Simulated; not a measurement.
# I_C (0) in a 108-atom cell of SiC (P6_3mc), part 2 of 2

Aim: the structure, spin and electronic states of I_C in SiC (P6_3mc) with charge 0. The model is a cell of 108 host atoms with 1 C taken out and 1 I put in.

Plane-wave PAW DFT, r2SCAN; relaxation and single points of a defect supercell.

So far: The structure; Relaxing the atoms, r2SCAN.

## (2) Relaxing the atoms, r2SCAN (continued)

Level of this step: plane-wave PAW DFT, r2SCAN; relaxation of all atoms of a defect supercell; PAW set soft_1.

The steps of the relaxation:

```
step  energy less that of the first step (eV)  largest force component (eV/Å)
   1                                   0.0000                         24.5663
   2                                 -12.1634                         10.3151
   3                                 -19.7252                          5.1994
   4                                 -21.8056                          1.0401
   5                                 -22.0991                          0.5537
   6                                 -22.1233                          0.5472
   7                                 -22.1730                          0.1521
   8                                 -22.1774                          0.1274
   9                                 -22.1816                          0.1090
  10                                 -22.1840                          0.1436
  11                                 -22.1867                          0.0534
  12                                 -22.1876                          0.0677
  13                                 -22.1877                          0.0291
  14                                 -22.1878                          0.0107
```

The atoms that moved most (Å, from the sites as typed, ahead of the random displacement, the mean shift of all atoms taken out):

```
 atom      dx      dy      dz  length
 Si89   0.518  -0.292  -0.213   0.632
 Si53  -0.520  -0.290  -0.205   0.629
 Si51   0.007   0.001   0.628   0.628
Si101   0.004   0.427  -0.151   0.453
  C45   0.005  -0.058   0.071   0.092
  C56  -0.046  -0.005  -0.077   0.090
  C93   0.056   0.033   0.062   0.090
  C57  -0.041   0.028   0.062   0.079
```

The largest force component ends at 0.0107 eV/Å, within the tolerance of 0.02 eV/Å. The energy fell by 22.19 eV, counted from the randomly displaced start.

Neighbours of I59 at the end:

```
 atom  distance (Å)
Si101         2.406
 Si51         2.484
 Si53         2.487
 Si89         2.515
  C11         3.065
  C47         3.070
  C45         3.110
  C23         3.120
  C95         3.130
  C57         3.142
  C93         3.167
  C71         3.172
  C92         3.175
  C56         3.179
```

Among the atoms that came to bonding distance: Si89–Si17 2.56 Å (from 3.08); Si89–Si77 2.55 Å (from 3.08); Si53–Si5 2.56 Å (from 3.08).

## (3) Single point on the relaxed structure

The relaxed structure is kept and the sampling changed to a 2×2×2 shifted mesh. This run also reports how far each state near the gap is spread, and the spin density at the nuclei.

The sampling is now a 2×2×2 shifted mesh.

The input, q0_M1.point/input.yaml:

```yaml
crystal:
  checkpoint: "../q0_M1.relax.run"
  host: checkpoint
basis:
  ecutwfc: 500
  xc_grid: 2
hamiltonian:
  xc: r2scan
  pseudopotentials: { kind: paw, paw: { folder: soft_1 } }
kpoints:
  mp_grid: { grid: [2, 2, 2], shift: [0.5, 0.5, 0.5] }
magnetization:
  spin_polarized: true
  initial_magnetization: 1
  spin_locking: { lock_magnetization: hard }
scf:
  occupations: { method: fermi_dirac, width: 0.01 }
  max_iter: 60
output:
  forces: true
  eigenvalues: true
  charged_corrections:
    epsilon: [7.09, 7.09, 7.35]
    static_epsilon: [10.43, 10.43, 10.95]
    defect_position: [0.555556, 0.444444, 0.541528]
  eigenstates: { localisation: true }
  populations: true
  efg: {}
checkpoint:
  read: "../q0_M1.relax.run"
  write: "../q0_M1.point.run"
  compress: false
  write_wavefunctions: false
  write_every: 100000
```

The run is started by

```
dft run input.yaml --threads 4 --pin off --max-ram 15073MiB --backend cpu --events-out ev --progress --plain --runs-dir out
```

Numbers of over 12 decimals in the logs are rounded to 6 here.

Output:

```text
[...]
crystal.checkpoint: the structure is that of <dir>, a `relax` run, at its step 14: its result, under r2scan at a charge of 0 e; 108 atoms read, 0 with a starting moment; crystal.structure_sha256 for this input is
I: output.efg is read without spin–orbit coupling, which moves field gradients at and beside such atoms by some per cent and up to a factor of two; PAW files take it under magnetization.noncollinear and magnetization.spin_orbit
[...]
Crystal: 108 atoms, lattice volume = 1116.095 Å³
Basis set: ecut = 500 eV, 28399 PW (Γ), exchange–correlation on 144×144×240 points (8 copies of the dense FFT grid, shifted against one another)
Bands: 331, of which v1, the nominal top of the filled ones, is band 223 counted from 1 (222 counted from 0)
Symmetry: 1 space group operations
[...]
k-points: 4 of 8 (time reversal used)
[...]
Stability of the state it starts from, as read at its close in the collinear treatment: not read, because the mixer in use, unlike msr1, does not test its closes by its own steps (another_mixer); its run was given moments
Starting moments: Σ|m| = 1 μB on 108 of 108 sites; this step starts from the density that it was given
[...]
SCF iter  12: F=-55397.185277 eV  HF=-55397.185277 eV  |F-HF|=1.83e-9  |Δ(HF+E_count)|=   6.94e-9  Δρ=4.41e-7 (↑4.28e-7 ↓4.41e-7)  dr2=6.33e-9  dr2_τ=2.39e-11  dr2_m=2.53e-10  M=1.000 μB ∫|m|=2.266 μB  ethr=5.06e-12  ⟨swp⟩=3.8  Hψ=6210  notcnv=0
SCF 1 converged in 12 iterations: F = -55397.185277 eV  dr2 = 6.33e-9
[...]
this state was not tested for a lower state beside it, because the mixer in use, unlike msr1, does not test its closes by its own steps (another_mixer; see scf.mixing.algorithm and scf.lower_state_search)
SCF converged after 12 iterations
Magnetization: 1.0000 μB (223.0000 up, 222.0000 down)
Absolute magnetization: 2.2727 μB (∫|ρ↑−ρ↓|, with the PAW one-centre terms)
[...]
Per-site moments (μB) at R_I (Å): [(-0.000586718, 0.774824), (0.00169387, 0.768795), (0.00110486, 0.773550), [... 105 left out ...]
Free energy (F): -55397.185277 eV
[...]
Internal energy: -55397.185277 eV  (E = F + TS)
E sigma→0 (E₀):  -55397.185277 eV
Fermi energy:    12.107434 (↑ 12.111323, ↓ 11.986048) eV
[...]
--- Forces (eV/Å), atoms counted from 1 ---
  atom   1  Si     0.00548626    -0.00059214     0.03463872
  atom   2  Si    -0.04373807     0.02587376     0.12645181
  [... 8 atoms left out ...]
  atom  11  C     -0.04457748    -0.01768659    -0.06245181
  [... 35 atoms left out ...]
  atom  47  C      0.05833344    -0.00669535    -0.04719439
  [... 3 atoms left out ...]
  atom  51  Si     0.00576742    -0.00738981     0.06494219
  [... 1 atom left out ...]
  atom  53  Si    -0.19779726    -0.18773410    -0.05384583
  [... 5 atoms left out ...]
  atom  59  I      0.20717312     0.09721786     0.04095240
  [... 11 atoms left out ...]
  atom  71  C     -0.10795297     0.03325722    -0.01876266
  [... 17 atoms left out ...]
  atom  89  Si    -0.01148714     0.01421194     0.05991706
  [... 5 atoms left out ...]
  atom  95  C     -0.00326543    -0.09594860    -0.10066057
  [... 5 atoms left out ...]
  atom 101  Si     0.04378180    -0.26409122     0.11379134
  [... 5 atoms left out ...]
  atom 107  C     -0.25371646     0.01955231    -0.17907554
  [... 1 atom left out ...]
  max |Σ_I F_I| component: 1.73e-2 eV/Å
--- PAW observables at the nuclei: V_zz in 10²¹ V/m², potentials from the cell's mean, atoms counted from 1 ---
  [... 20 lines on atoms farther from the defect left out ...]
  atom  11  C  V_zz =    +0.871354   η = 0.8118   by run symmetry: allowed
            electrostatic potential = -419.000122 V   contact ρ = 865.810077 e/Å³   contact ρ_s (e/Å³): all electrons +0.337134, valence +0.348838
  [... 70 lines on atoms farther from the defect left out ...]
  atom  47  C  V_zz =    +0.791218   η = 0.7910   by run symmetry: allowed
[...]
atom  51  Si V_zz =    +5.305958   η = 0.0204   by run symmetry: allowed
[...]
atom  53  Si V_zz =    +4.278404   η = 0.1497   by run symmetry: allowed
[...]
atom  59  I  V_zz =   +13.352022   η = 0.9153   by run symmetry: allowed
[...]
atom  71  C  V_zz =    +0.814766   η = 0.8795   by run symmetry: allowed
[...]
atom  89  Si V_zz =    +3.965420   η = 0.1202   by run symmetry: allowed
[...]
atom  95  C  V_zz =    +0.860406   η = 0.8494   by run symmetry: allowed
[...]
atom 101  Si V_zz =    +8.363403   η = 0.0682   by run symmetry: allowed
[...]
atom 107  C  V_zz =    +0.922414   η = 0.6995   by run symmetry: allowed
[...]
--- Band table (eV; the first three rows and the last of 8) ---
[...]
[... further k-points left out ...]
--- Löwdin populations: 108 sites ---
  site symbol       q [e]    m [muB]
     0     Si      2.9325    -0.0027
     1     Si      2.9359     0.0041
  [... 8 atoms left out ...]
    10      C      4.9905     0.0459
  [... 35 atoms left out ...]
    46      C      4.9932     0.0508
  [... 3 atoms left out ...]
    50     Si      3.1610    -0.2221
  [... 1 atom left out ...]
    52     Si      3.1948     0.2833
  [... 5 atoms left out ...]
    58      I     16.3683     0.0451
  [... 11 atoms left out ...]
    70      C      4.9863     0.0268
  [... 17 atoms left out ...]
    88     Si      3.1981     0.2961
  [... 5 atoms left out ...]
    94      C      4.9902     0.0512
  [... 5 atoms left out ...]
   100     Si      3.0903    -0.0026
  [... 5 atoms left out ...]
   106      C      4.9865     0.0279
  [... 1 atom left out ...]
  spilling = 0.010801 (of n_electrons = 445.000000)
```

Wall time 3.6 min (4 threads of Intel Xeon 6975P-C (Granite Rapids), shared host); peak memory 9.4 GiB; 14 min of CPU time.

Under r2SCAN at a 2×2×2 shifted mesh the largest force component on this structure is 0.27 eV/Å, so it isn't at rest in these settings.

From eigenstates.tsv, first k-point; energies on the run's zero. The participation number counts the atoms that a state is spread over, of 108; bands count from 0.

```
spin  band  energy (eV)  occupation  participation  largest share on  share
down   216        9.126        1.00           60.4               C23   0.04
down   217        9.195        1.00           72.4               C67   0.03
down   218        9.228        1.00           69.8               C93   0.03
down   219        9.336        1.00           74.2               I59   0.03
down   220        9.453        1.00           68.4               I59   0.04
down   221       11.672        1.00           23.4              Si51   0.17
down   222       12.483        0.00           89.4              Si89   0.04
down   223       12.627        0.00           71.6              Si64   0.03
down   224       12.780        0.00           70.4              Si89   0.06
down   225       12.824        0.00           51.7             Si101   0.06
down   226       13.005        0.00           85.6              Si53   0.03
  up   217        9.189        1.00           72.7               C79   0.03
  up   218        9.222        1.00           67.9               C93   0.04
  up   219        9.325        1.00           75.2               I59   0.03
  up   220        9.438        1.00           74.5               I59   0.03
  up   221       11.408        1.00           24.2              Si89   0.13
  up   222       11.916        1.00           26.0              Si89   0.10
  up   223       12.561        0.00           74.9              Si88   0.02
  up   224       12.638        0.00           68.9              Si76   0.02
  up   225       12.849        0.00           62.3              Si51   0.05
  up   226       13.006        0.00           65.7              Si51   0.06
  up   227       13.091        0.00           70.6              Si51   0.05
```

Under r2SCAN at the first k-point of a 2×2×2 shifted mesh, the highest filled state is spin up, spread over 26 of 108 atoms, and the lowest empty one, 0.57 eV above it, is spin down, spread over 89 of 108 atoms.

Valence electrons by atom (Löwdin), nearest atoms first, with the excess over far atoms of the same element, which can also hold differences between inequivalent host sites (the log counts sites from 0):

```
 atom  distance from the centre (Å)  electrons  excess
  I59                          0.07     16.368       -
Si101                          2.34      3.090   0.151
 Si51                          2.51      3.161   0.222
 Si89                          2.52      3.198   0.259
 Si53                          2.52      3.195   0.256
  C95                          3.11      4.990   0.008
  C47                          3.11      4.993   0.011
  C11                          3.13      4.990   0.008
```

The largest moments in the atoms' spheres: Si89 0.06, Si53 0.06, Si51 -0.05, C47 0.03, C95 0.03, C11 0.03 μB.

From the caveats of place-levels on the r2SCAN run of this state at a 2×2×2 shifted mesh, each cut to its opening words:

- charge 0 (1 μB): its sublattices stand up to 0.0500 Å off the host's, which by the two runs' forces adds about +0.03 eV to its energy against the host's, and moves the band [...]
- charge 0 (1 μB): flagged: stability check not made

## (4) What came out

```yaml
charge: 0
total_moment: 1.00 μB, locked in the input
energy_gained_in_the_first_finished_relaxation_of_this_state_as_set_up: 22.19 eV, from the randomly displaced start
largest_displacement_from_the_ideal_sites: 0.63 Å
neighbours_of_i59: Si 2.41, Si 2.48, Si 2.49, Si 2.51, C 3.07, C 3.07, C 3.11, C 3.12, C 3.13 Å
move_of_i59_off_its_site: 0.07 Å
highest_filled_state_at_the_first_k_point: spin up, spread over 26 of 108 atoms
lowest_empty_state_at_the_first_k_point: 0.57 eV above it, spin down, spread over 89 of 108 atoms
```

In words: At charge 0 the cell relaxes by 22.19 eV from its start (a figure that depends in part on that start) in its first finished relaxation; after the last one (r2SCAN) atoms stand up to 0.63 Å from the ideal sites; at the first k-point the highest filled state is spread over 26 of 108 atoms and the lowest empty one lies 0.57 eV above it. place-levels (r2SCAN) holds charge 0 at 1 μB, and puts (+1/0) at 2.09 eV and (0/−1) at 2.56 eV (with band filling) above the valence top, with a gap of 2.37 eV. The energy fell by 22.188 eV from the randomly displaced start; against the sites as typed, Si89 ends farthest off, by 0.63 Å, once the mean shift is taken out. Limits: r2SCAN makes the gap too small and tends to spread out bound carriers; spin–orbit coupling, which can matter with heavy atoms, is left out; force components of up to 0.27 eV/Å remain in a run at the final settings.

[Logs are printed without paths, hosts, clocks, repeated set-up lines and the standing remarks that a program may print on its own settings, such as how far it seeks lower states.]

[Hosts, paths, dates, database ids (printed as entryN), source tags and the programs' standing remarks are cut or masked in the printed files.]

[A defect's name tells the site on which it was built; relaxed atoms can leave that site.]

[For some hosts the program warned that the k-mesh of the response run may be too coarse for force constants and the static dielectric constant; such warnings are not shown here.]
